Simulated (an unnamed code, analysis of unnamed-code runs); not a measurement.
# H centre (neutral interstitial F) in CaF2: hyperfine coupling, PBE0 with 0.1 exact exchange

Subject: H centre (neutral interstitial F) in CaF2. Wanted: its hyperfine coupling, in one set-up (PBE0 with 0.1 exact exchange, 24-site cell, PBE lattice, 420 eV, k: the zone centre alone, relaxed with the hybrid). The model is a cell of 24 host atoms with 1 F put in. The isotropic coupling follows from the spin density at the nucleus, the nuclear g-factor and the total spin. Exact exchange opens the gap, stiffens bonds and lessens the self-interaction error, at many times the cost.

What was measured. 19F on the interstitial side, contact part, printed as 230 G: 644.6 MHz, by EPR (spin resonance) (quoted in “Geometry and charge distribution of H centres in the fluorite structure”, 1981, S Parker, K S Song, C R A Catlow and A M Stoneham, quoting earlier work (1974)). 19F on the lattice side, contact part, printed as 221 G: 619.4 MHz, by EPR (spin resonance) (quoted in “Geometry and charge distribution of H centres in the fluorite structure”, 1981, S Parker, K S Song, C R A Catlow and A M Stoneham, quoting earlier work (1974)). The runs below try to reproduce this.

Program: the unnamed code. Level of theory: plane-wave PAW DFT, PBE0 form with 0.1 exact exchange; relaxation of all atoms of a defect supercell. Results are calculated unless marked as measured.

In doubt: the hybrid run may have settled on a false gap or state (step 2), so the values of those runs are not to be relied on.

## (1) Set-up

The cell holds 25 atoms: 8 Ca and 17 F. Its edges and angles: a = 7.793 Å, b = 7.793 Å, c = 7.793 Å, α = 60.0°, β = 60.0°, γ = 60.0°. It derives from CaF2 (space group Fm-3m). Nearest the centre at fractional (0.333, 0.502, 0.333): F25 at 0.81 Å, F3 at 1.16 Å, Ca22 at 2.25 Å, Ca10 at 2.25 Å, Ca19 at 2.25 Å, F11 at 2.38 Å, F20 at 2.38 Å, F8 at 2.38 Å.

The host's primitive cell comes from a first run (plane-wave PAW DFT, PBE; relaxation of the host's cell and atoms): vectors of 3.896, 3.896 and 3.896 Å. That is 13.94 Å³ an atom, 2.7 % over the diffraction cell's volume. The supercell is built on it.

## (2) Relaxation, charge 0

Every later number rests on the structure around the defect, so the atoms are relaxed at the host's lattice first.

relax/input.yaml

```yaml
relax:
  f_tol: 0.02
  max_steps: 80
  escape_saddle: false
crystal:
  lattice:
    - [0.0, 5.51043522, 5.51043522]
    - [5.51043522, 0.0, 5.51043522]
    - [5.51043522, 5.51043522, 0.0]
  atoms:
    - { symbol: Ca, position: [0.0, 0.0, 0.0] }
    - { symbol: F, position: [0.125, 0.125, 0.125] }
    - { symbol: F, position: [0.393337934, 0.319986197, 0.393337934] }
    - { symbol: Ca, position: [0.0, 0.0, 0.5] }
    - { symbol: F, position: [0.125, 0.125, 0.625] }
    - { symbol: F, position: [0.375, 0.375, 0.875] }
    - { symbol: Ca, position: [0.0, 0.5, 0.0] }
    - { symbol: F, position: [0.125, 0.625, 0.125] }
    - { symbol: F, position: [0.375, 0.875, 0.375] }
    - { symbol: Ca, position: [0.0, 0.5, 0.5] }
    - { symbol: F, position: [0.125, 0.625, 0.625] }
    - { symbol: F, position: [0.375, 0.875, 0.875] }
    - { symbol: Ca, position: [0.5, 0.0, 0.0] }
    - { symbol: F, position: [0.625, 0.125, 0.125] }
    - { symbol: F, position: [0.875, 0.375, 0.375] }
    - { symbol: Ca, position: [0.5, 0.0, 0.5] }
    - { symbol: F, position: [0.625, 0.125, 0.625] }
    - { symbol: F, position: [0.875, 0.375, 0.875] }
    - { symbol: Ca, position: [0.5, 0.5, 0.0] }
    - { symbol: F, position: [0.625, 0.625, 0.125] }
    - { symbol: F, position: [0.875, 0.875, 0.375] }
    - { symbol: Ca, position: [0.5, 0.5, 0.5] }
    - { symbol: F, position: [0.625, 0.625, 0.625] }
    - { symbol: F, position: [0.875, 0.875, 0.875] }
    - { symbol: F, position: [0.290438, 0.628687, 0.290438] }
basis:
  ecutwfc: 420
  xc_grid: 2
hamiltonian:
  xc: { preset: pbe0, exx: 0.1 }
kpoints:
  mp_grid: { grid: [1, 1, 1] }
magnetization:
  spin_polarized: true
  initial_magnetization: 1
  spin_locking: { lock_magnetization: hard }
scf:
  occupations: { method: fermi_dirac, width: 0.01 }
  max_iter: 120
output:
  forces: true
checkpoint:
  write: "../relax.run"
  compress: false
  write_wavefunctions: true
  write_every: 100000
```

Launch:

```sh
$ dft run input.yaml --threads 2 --pin off --max-ram 3768MiB --backend cpu --events-out ev --progress --plain --runs-dir out
```

Numbers of over 12 decimals in the logs are rounded to 6 here.

The program printed:

```text
[... repeated set-up lines and file paths are left out, and long positions are rounded to six places ...]
Warning: the atoms were moved onto the symmetric positions of the space group found under crystal.symmetry.tolerance 1.0e-5 (fractional; [...]
Engine: dft, aarch64-unknown-linux-gnu
Pseudopotentials: kind: paw
Pseudopotential: Ca, paw, valence charge 10, recommended cutoff 420 eV (normal), Ca.paw
Pseudopotential: F, paw, valence charge 7, recommended cutoff 420 eV (normal), F.paw
Functional definition: unnamed
  parameter a_1 = 0.1
  exchange = (1 - a_1)*pbe_x + a_1*exact_x
  correlation = pbe_c
Crystal: 25 atoms, lattice volume = 334.648 Å³
Basis set: ecut = 420 eV, 6567 PW (Γ), exchange–correlation on 108×108×108 points (8 copies of the dense FFT grid, shifted against one another)
Bands: 125, of which v1, the nominal top of the filled ones, is band 100 counted from 1 (99 counted from 0)
Symmetry: 6 space group operations
Space group: R3m (ITA 160), of the structure as read, at distance tolerance 6.9e-5 Å
Magnetic group: BNS 160.65 (UNI 1295), of the structure as read, at distance tolerance 6.9e-5 Å
k-points: 1
Non-local potential: Ca, projectors of the file, l = 0: 3, l = 1: 2, l = 2: 2
Non-local potential: F, projectors of the file, l = 0: 2, l = 1: 2, l = 2: 1
PAW form: soft (Blöchl's): semilocal exchange-correlation on the pseudo side does not see the compensation charge
PAW frozen core: Ca, regenerated for the run's functional, and the local potential with it (the file was generated under x = pbe(κ = 0.804, μ = 0.219515), c = pbe(β = 0.066725))
PAW frozen core: F, regenerated for the run's functional, and the local potential with it (the file was generated under x = pbe(κ = 0.804, μ = 0.219515), c = pbe(β = 0.066725))
PAW one-centre angular grid: Ca, 110 points (default); XC on 64 Gauss nodes
PAW one-centre angular grid: F, 110 points (default); XC on 64 Gauss nodes
Initial density: superposition of atomic densities (chi_scale 0.1, normalization cell, long waves kept (reshape's long-wave potential 0.15 eV rms))
Starting moments: Σ|m| = 1 μB on 25 of 25 sites
Initial wavefunctions: pseudopotential atomic-orbital guess
Functional: x = pbe(κ = 0.804, μ = 0.219515), c = pbe(β = 0.066725), warm-up for x = 0.9 pbe(κ = 0.804, μ = 0.219515) + 0.1 exact, c = pbe(β = 0.066725)
iter 1 solved again at ethr=4.77e-2 eV; its pass at ethr=1.00e-1 eV (dr2=9.49e1 eV) is discarded
SCF iter   1: F=—  HF=-28348.124098 eV  |F-HF|=—  |Δ(HF+E_count)|=         —  Δρ=8.91e-2 (↑7.76e-2 ↓8.91e-2)  dr2=9.56e1  dr2_m=9.09e-1  M=1.000 μB ∫|m|=1.066 μB  β_m=0.30  ethr=4.77e-2  ⟨swp⟩=2.0  Hψ=1410  notcnv=0
preconditioner: auto → none  [insulator: Δε(μ)=0.856 eV  Ē_g=15.585 eV  σ=0.010 eV  W_gap=1.00  n_scr=88 (ndim 8)  ℏωp=27.5 eV  f_vac=0.000  D(μ)=0.00/eV (n_scr^D=0)]
SCF iter   2: F=—  HF=-28324.594928 eV  |F-HF|=—  |Δ(HF+E_count)|=    2.35e1  Δρ=3.70e-2 (↑2.87e-2 ↓3.70e-2)  dr2=1.45e1  dr2_m=1.39e-1  M=1.000 μB ∫|m|=1.043 μB  β_m=0.30  ethr=4.77e-2  ⟨swp⟩=7.0  Hψ=700  notcnv=0
spin=Collinear: Kerker preconditioning applied to the charge; magnetization (m = ρ↑ − ρ↓) channel mixes plain (no charge-response kernel on spin).
SCF iter   3: F=—  HF=-28322.985374 eV  |F-HF|=—  |Δ(HF+E_count)|=    1.61e0  Δρ=2.84e-2 (↑1.69e-2 ↓2.84e-2)  dr2=4.99e0  dr2_m=6.89e-1  M=1.000 μB ∫|m|=1.072 μB  β_m=0.37  ethr=7.29e-3  ⟨swp⟩=8.0  Hψ=590  notcnv=0  defer=3
SCF iter   4: F=—  HF=-28322.311695 eV  |F-HF|=—  |Δ(HF+E_count)|=   6.74e-1  Δρ=1.84e-2 (↑1.16e-2 ↓1.84e-2)  dr2=2.40e0  dr2_m=3.04e-1  M=1.000 μB ∫|m|=1.073 μB  β_m=0.62  ethr=2.51e-3  ⟨swp⟩=16.0  Hψ=579  notcnv=0
SCF iter   5: F=—  HF=-28321.932956 eV  |F-HF|=—  |Δ(HF+E_count)|=   3.79e-1  Δρ=1.20e-2 (↑6.07e-3 ↓1.20e-2)  dr2=1.05e0  dr2_m=5.48e-2  M=1.000 μB ∫|m|=1.076 μB  β_m=0.55  ethr=1.21e-3  ⟨swp⟩=7.0  Hψ=673  notcnv=0  defer=2
SCF iter   6: F=—  HF=-28321.830901 eV  |F-HF|=—  |Δ(HF+E_count)|=   1.02e-1  Δρ=3.14e-3 (↑2.59e-3 ↓3.14e-3)  dr2=1.86e-1  dr2_m=2.40e-3  M=1.000 μB ∫|m|=1.077 μB  β_m=0.78  ethr=5.28e-4  ⟨swp⟩=6.0  Hψ=602  notcnv=0  defer=2
SCF iter   7: F=—  HF=-28321.891727 eV  |F-HF|=—  |Δ(HF+E_count)|=   6.08e-2  Δρ=3.63e-3 (↑1.32e-3 ↓3.63e-3)  dr2=8.28e-2  dr2_m=7.71e-3  M=1.000 μB ∫|m|=1.070 μB  β_m=0.84  ethr=9.33e-5  ⟨swp⟩=7.5  Hψ=698  notcnv=0  defer=1
SCF iter   8: F=—  HF=-28321.911544 eV  |F-HF|=—  |Δ(HF+E_count)|=   1.98e-2  Δρ=1.88e-3 (↑1.03e-3 ↓1.88e-3)  dr2=2.41e-2  dr2_m=1.13e-3  M=1.000 μB ∫|m|=1.073 μB  β_m=0.73  ethr=4.16e-5  ⟨swp⟩=7.0  Hψ=651  notcnv=0  defer=2
SCF iter   9: F=—  HF=-28321.914523 eV  |F-HF|=—  |Δ(HF+E_count)|=   2.98e-3  Δρ=9.03e-4 (↑3.31e-4 ↓9.03e-4)  dr2=3.92e-3  dr2_m=5.96e-4  M=1.000 μB ∫|m|=1.072 μB  β_m=0.86  ethr=1.21e-5  ⟨swp⟩=7.0  Hψ=692  notcnv=0  defer=2
SCF iter  10: F=—  HF=-28321.916557 eV  |F-HF|=—  |Δ(HF+E_count)|=   2.03e-3  Δρ=3.59e-4 (↑2.35e-4 ↓3.59e-4)  dr2=1.06e-3  dr2_m=4.73e-5  M=1.000 μB ∫|m|=1.072 μB  β_m=0.86  ethr=1.97e-6  ⟨swp⟩=7.0  Hψ=713  notcnv=0  defer=2
SCF iter  11: F=—  HF=-28321.916571 eV  |F-HF|=—  |Δ(HF+E_count)|=   1.44e-5  Δρ=1.83e-4 (↑1.53e-4 ↓1.83e-4)  dr2=4.87e-4  dr2_m=3.44e-6  M=1.000 μB ∫|m|=1.072 μB  β_m=0.77  ethr=5.32e-7  ⟨swp⟩=4.0  Hψ=581  notcnv=0  defer=2
SCF iter  12: F=—  HF=-28321.916479 eV  |F-HF|=—  |Δ(HF+E_count)|=   9.18e-5  Δρ=9.67e-5 (↑5.08e-5 ↓9.67e-5)  dr2=1.39e-4  dr2_m=5.31e-6  M=1.000 μB ∫|m|=1.072 μB  β_m=0.89  ethr=2.45e-7  ⟨swp⟩=4.0  Hψ=554  notcnv=0  defer=2
SCF iter  13: F=—  HF=-28321.916481 eV  |F-HF|=—  |Δ(HF+E_count)|=   1.46e-6  Δρ=6.04e-5 (↑3.43e-5 ↓6.04e-5)  dr2=2.91e-5  dr2_m=1.62e-6  M=1.000 μB ∫|m|=1.072 μB  β_m=0.88  ethr=6.99e-8  ⟨swp⟩=6.5  Hψ=592  notcnv=0  defer=2
SCF iter  14: F=—  HF=-28321.916482 eV  |F-HF|=—  |Δ(HF+E_count)|=   9.63e-7  Δρ=2.28e-5 (↑1.99e-5 ↓2.28e-5)  dr2=6.87e-6  dr2_m=1.56e-7  M=1.000 μB ∫|m|=1.072 μB  β_m=0.89  ethr=1.46e-8  ⟨swp⟩=4.5  Hψ=557  notcnv=0
SCF iter  15: F=—  HF=-28321.916485 eV  |F-HF|=—  |Δ(HF+E_count)|=   3.07e-6  Δρ=1.47e-5 (↑1.29e-5 ↓1.47e-5)  dr2=2.96e-6  dr2_m=2.46e-8  M=1.000 μB ∫|m|=1.072 μB  β_m=0.86  ethr=3.45e-9  ⟨swp⟩=4.0  Hψ=566  notcnv=0
SCF iter  16: F=—  HF=-28321.916486 eV  |F-HF|=—  |Δ(HF+E_count)|=   6.49e-7  Δρ=9.14e-6 (↑6.02e-6 ↓9.14e-6)  dr2=8.85e-7  dr2_m=2.38e-8  M=1.000 μB ∫|m|=1.072 μB  β_m=0.82  ethr=1.49e-9  ⟨swp⟩=4.0  Hψ=543  notcnv=0
SCF iter  17: F=—  HF=-28321.916485 eV  |F-HF|=—  |Δ(HF+E_count)|=   7.58e-8  Δρ=5.36e-6 (↑2.82e-6 ↓5.36e-6)  dr2=2.99e-7  dr2_m=1.06e-8  M=1.000 μB ∫|m|=1.072 μB  β_m=0.83  ethr=4.45e-10  ⟨swp⟩=4.0  Hψ=561  notcnv=0
[...]
SCF iter   4: F=—  HF=-28325.655264 eV  |F-HF|=—  |Δ(HF+E_count)|=   8.23e-5  Δρ=6.27e-5 (↑4.97e-5 ↓6.27e-5)  dr2=1.57e-5  dr2_m=1.66e-6  M=1.000 μB ∫|m|=1.094 μB  β_m=0.51  ethr=7.47e-9  ⟨swp⟩=3.0  Hψ=1019  notcnv=0
SCF iter   5: F=—  HF=-28325.655263 eV  |F-HF|=—  |Δ(HF+E_count)|=   1.49e-6  Δρ=4.42e-5 (↑2.29e-5 ↓4.42e-5)  dr2=6.28e-6  dr2_m=1.18e-6  M=1.000 μB ∫|m|=1.094 μB  β_m=0.51  ethr=7.47e-9  ⟨swp⟩=4.0  Hψ=520  notcnv=0
SCF iter   6: F=—  HF=-28325.655262 eV  |F-HF|=—  |Δ(HF+E_count)|=   2.57e-7  Δρ=1.85e-5 (↑1.23e-5 ↓1.85e-5)  dr2=1.30e-6  dr2_m=1.94e-7  M=1.000 μB ∫|m|=1.094 μB  β_m=0.48  ethr=3.00e-9  ⟨swp⟩=4.0  Hψ=497  notcnv=0
SCF iter   7: F=-28325.655262 eV  HF=-28325.655262 eV  |F-HF|=9.63e-8  |Δ(HF+E_count)|=   7.39e-8  Δρ=6.00e-6 (↑4.16e-6 ↓6.00e-6)  dr2=1.59e-7  dr2_m=2.45e-8  M=1.000 μB ∫|m|=1.094 μB  ethr=6.35e-10  ⟨swp⟩=3.0  Hψ=496  notcnv=0
SCF 17 stopped early in 7 iterations: F = -28325.655262 eV  dr2 = 1.59e-7
  Residual-converged pass: ⟨swp⟩=3.0  Hψ=515  notcnv=0  max |occ|·‖R‖ = 6.1e-6 eV (tolerance 6.7e-6 eV)  dr2=1.56e-7  dr2_m=2.48e-8  dr2_onsite=1.01e-8  max |Δocc| = 0.0e0
hybrid outer 1: dexx = +1.907e-2 eV, tail = 4.49e-6 eV
SCF iter   1: F=—  HF=-28325.655069 eV  |F-HF|=—  |Δ(HF+E_count)|=         —  Δρ=5.88e-6 (↑5.50e-6 ↓5.88e-6)  dr2=3.96e-7  dr2_m=5.97e-9  M=1.000 μB ∫|m|=1.094 μB  β_m=0.30  ethr=1.13e-8  ⟨swp⟩=9.0  Hψ=802  notcnv=0
SCF iter   2: F=—  HF=-28325.655069 eV  |F-HF|=—  |Δ(HF+E_count)|=   2.95e-8  Δρ=4.20e-6 (↑4.13e-6 ↓4.20e-6)  dr2=1.63e-7  dr2_m=1.22e-9  M=1.000 μB ∫|m|=1.094 μB  β_m=0.49  ethr=1.97e-10  ⟨swp⟩=2.5  Hψ=451  notcnv=0
SCF iter   3: F=—  HF=-28325.655069 eV  |F-HF|=—  |Δ(HF+E_count)|=   3.48e-8  Δρ=2.90e-6 (↑1.90e-6 ↓2.90e-6)  dr2=4.73e-8  dr2_m=1.62e-9  M=1.000 μB ∫|m|=1.094 μB  β_m=0.43  ethr=8.10e-11  ⟨swp⟩=3.0  Hψ=560  notcnv=0
SCF iter   4: F=-28325.655069 eV  HF=-28325.655069 eV  |F-HF|=1.28e-9  |Δ(HF+E_count)|=   9.59e-9  Δρ=6.93e-7 (↑6.46e-7 ↓6.93e-7)  dr2=2.42e-9  dr2_m=1.02e-10  M=1.000 μB ∫|m|=1.094 μB  ethr=2.22e-11  ⟨swp⟩=3.5  Hψ=482  notcnv=0
SCF 18 converged in 4 iterations: F = -28325.655069 eV  dr2 = 2.42e-9
  Residual-converged pass: ⟨swp⟩=3.0  Hψ=512  notcnv=0  max |occ|·‖R‖ = 9.0e-7 eV (tolerance 1.0e-6 eV)  dr2=2.71e-9  dr2_m=1.02e-10  dr2_onsite=1.33e-10  max |Δocc| = 0.0e0
hybrid outer 2: dexx = +6.772e-8 eV, tail = 5.43e-9 eV, Δε = 1.77e-4 eV (about 6.16e-6 eV left of the loop's levels), ΔF = 9.94e-3 eV/Å (tail 8.71e-4)
this state was not tested for a lower state beside it, because the functional holds exact exchange (a hybrid, or Hartree-Fock), whose exchange loop this test does not read (fock_operator); [...]
relax step   8: F+E_penalty+E_count = -28325.65506932 eV  Δ(F+E_penalty+E_count) = -2.205e-4 eV  max|allowed force component| = 1.041e-2 eV/Å  Δτ_max = 0.0124 Å  (11 SCF iters, accepted)
hybrid SCF converged: 2 outer / 11 inner (+0 warm-up), last move |dexx| = 6.77e-8 eV, tail = 5.43e-9 eV
Magnetization: 1.0000 μB (100.0000 up, 99.0000 down)
Absolute magnetization: 1.0971 μB (∫|ρ↑−ρ↓|, with the PAW one-centre terms)
Spin contamination: 0.0033 ħ² per cell (⟨S²⟩ above its minimum at these occupations)
Per-site moments (μB) at R_I (Å): [(-0.000182346, 0.958264), (0.020693, 0.961805), (0.333470, 0.806284), [... 22 left out ...]
Free energy (F): -28325.655069 eV
Harris-Foulkes:  -28325.655069 eV  (|F-HF|=1.28e-9)
Internal energy: -28325.655069 eV  (E = F + TS)
E sigma→0 (E₀):  -28325.655069 eV
Fermi energy:    3.485765 (↑ 6.747160, ↓ 3.484322) eV
--- Per-component energies (eV) ---
  E_band       = -1741.013600
  E_kinetic    = 5763.639020
  E_local      = -14839.070563  (includes V_loc(G=0)·N_el)
  E_nonlocal   = 1745.581483
  E_hartree    = 5288.297502
  E_xc         = -2243.973981
  E_vxc        = -2841.766691  (∫ρ·V_xc dr)
  E_exx        = -306.636434  (= α·E_x^exact, valence–valence)
  E_paw        = -10200.684990  (= ΣΔE_a)
  E_vpaw       = -1532.753793  (= ΣTr[D̂ρ^β])
  E_aug_tail   = 0.034807  (compensation charges beyond the density's cutoff)
  E_ewald      = -13532.175160
  E_core_change = -0.666754  (= ΣΔE_core)
  E_smearing   = -0.000000  (= −TS)
  E_closure    = 0.000001  (closes the sum)
  Σ components = -28325.655069   (vs F -28325.655069, Δ=7.28e-12)
--- Forces (eV/Å), atoms counted from 1 ---
  atom   1  Ca    -0.00581524    -0.00114176    -0.00581524
  atom   2  F     -0.00093323     0.00093323    -0.00093323
  atom   3  F     -0.00557397     0.00557397    -0.00557397
  atom   4  Ca     0.00114176     0.00581524    -0.00581524
  atom   5  F     -0.00328380     0.00328380    -0.00149595
  atom   6  F      0.00200983    -0.00200983     0.00148040
  atom   7  Ca     0.01040512    -0.01040512     0.01040512
  atom   8  F      0.00479153    -0.00590047     0.00479153
  atom   9  F     -0.00214279    -0.00069358    -0.00214279
  atom  10  Ca    -0.00039003     0.00039003    -0.00446108
  atom  11  F      0.00590047    -0.00479153     0.00479153
  atom  12  F      0.00069358     0.00214279    -0.00214279
  atom  13  Ca    -0.00581524     0.00581524     0.00114176
  atom  14  F     -0.00149595     0.00328380    -0.00328380
  atom  15  F      0.00148040    -0.00200983     0.00200983
  atom  16  Ca    -0.00161256     0.00161256    -0.00161256
  atom  17  F     -0.00328380     0.00149595    -0.00328380
  atom  18  F      0.00200983    -0.00148040     0.00200983
  atom  19  Ca    -0.00446108     0.00039003    -0.00039003
  atom  20  F      0.00479153    -0.00479153     0.00590047
  atom  21  F     -0.00214279     0.00214279     0.00069358
  atom  22  Ca    -0.00039003     0.00446108    -0.00039003
  atom  23  F     -0.00083355     0.00083355    -0.00083355
  atom  24  F      0.00066846    -0.00066846     0.00066846
  atom  25  F      0.00406679    -0.00406679     0.00406679
  max |Σ_I F_I| component: 2.15e-4 eV/Å
--- Band table (eV) ---
  k-point 0 ↑: bands = ["-34.5738", "-34.5566", "-34.5566", "-34.4897", [... 105 left out ...] "13.1684", "13.2114", "13.2114", "13.2746"]
  k-point 0 ↓: bands = ["-34.5751", "-34.5582", "-34.5582", "-34.4900", [... 105 left out ...] "13.1822", "13.2115", "13.2115", "13.2960"]
  guard bands above this table: 12 of the run's 125 bands. The solve was not asked for them (output.publish_guard_bands: true or output.eigenvalues: true publishes all)
--- Relaxed structure (8 steps of the walk, 8 accepted, 0 SCFs on fresh bases) ---
  F+E_penalty+E_count = -28325.65506932 eV   max|allowed force component| = 1.041e-2 eV/Å
  atoms:
    - { symbol: Ca, position: [0.001588, -0.007861, 0.001588] }
    - { symbol: F, position: [0.128122, 0.115635, 0.128122] }
    - { symbol: F, position: [0.373836, 0.378492, 0.373836] }
    - { symbol: Ca, position: [0.001588, -0.007861, 0.504684] }
    - { symbol: F, position: [0.135665, 0.126605, 0.618865] }
    - { symbol: F, position: [0.387996, 0.363208, 0.874398] }
    - { symbol: Ca, position: [0.005974, 0.482079, 0.005974] }
    - { symbol: F, position: [0.115906, 0.614964, 0.115906] }
    - { symbol: F, position: [0.380061, 0.871883, 0.380061] }
    - { symbol: Ca, position: [-0.005798, 0.501175, 0.502311] }
    - { symbol: F, position: [0.115906, 0.614964, 0.653224] }
    - { symbol: F, position: [0.380061, 0.871883, 0.867996] }
    - { symbol: Ca, position: [0.504684, -0.007861, 0.001588] }
    - { symbol: F, position: [0.618865, 0.126605, 0.135665] }
    - { symbol: F, position: [0.874398, 0.363208, 0.387996] }
    - { symbol: Ca, position: [0.503993, -0.011980, 0.503993] }
    - { symbol: F, position: [0.618865, 0.126605, 0.618865] }
    - { symbol: F, position: [0.874398, 0.363208, 0.874398] }
    - { symbol: Ca, position: [0.502311, 0.501175, -0.005798] }
    - { symbol: F, position: [0.653224, 0.614964, 0.115906] }
    - { symbol: F, position: [0.867996, 0.871883, 0.380061] }
    - { symbol: Ca, position: [0.502311, 0.501175, 0.502311] }
    - { symbol: F, position: [0.626371, 0.620886, 0.626371] }
    - { symbol: F, position: [0.869015, 0.892954, 0.869015] }
    - { symbol: F, position: [0.271439, 0.685683, 0.271439] }
```

The job ended after 5 min (2 threads of Arm Neoverse V1, shared host; peak memory 0.83 GiB; 9.8 min of CPU time).

[end of part 1 of 2]

[Logs are printed without paths, hosts, clocks, repeated set-up lines and the standing remarks that a program may print on its own settings, such as how far it seeks lower states.]

[Hosts, paths, dates, database ids (printed as entryN), source tags and the programs' standing remarks are cut or masked in the printed files.]

[For some hosts the program warned that the k-mesh of the response run may be too coarse for force constants and the static dielectric constant; such warnings are not shown here.]
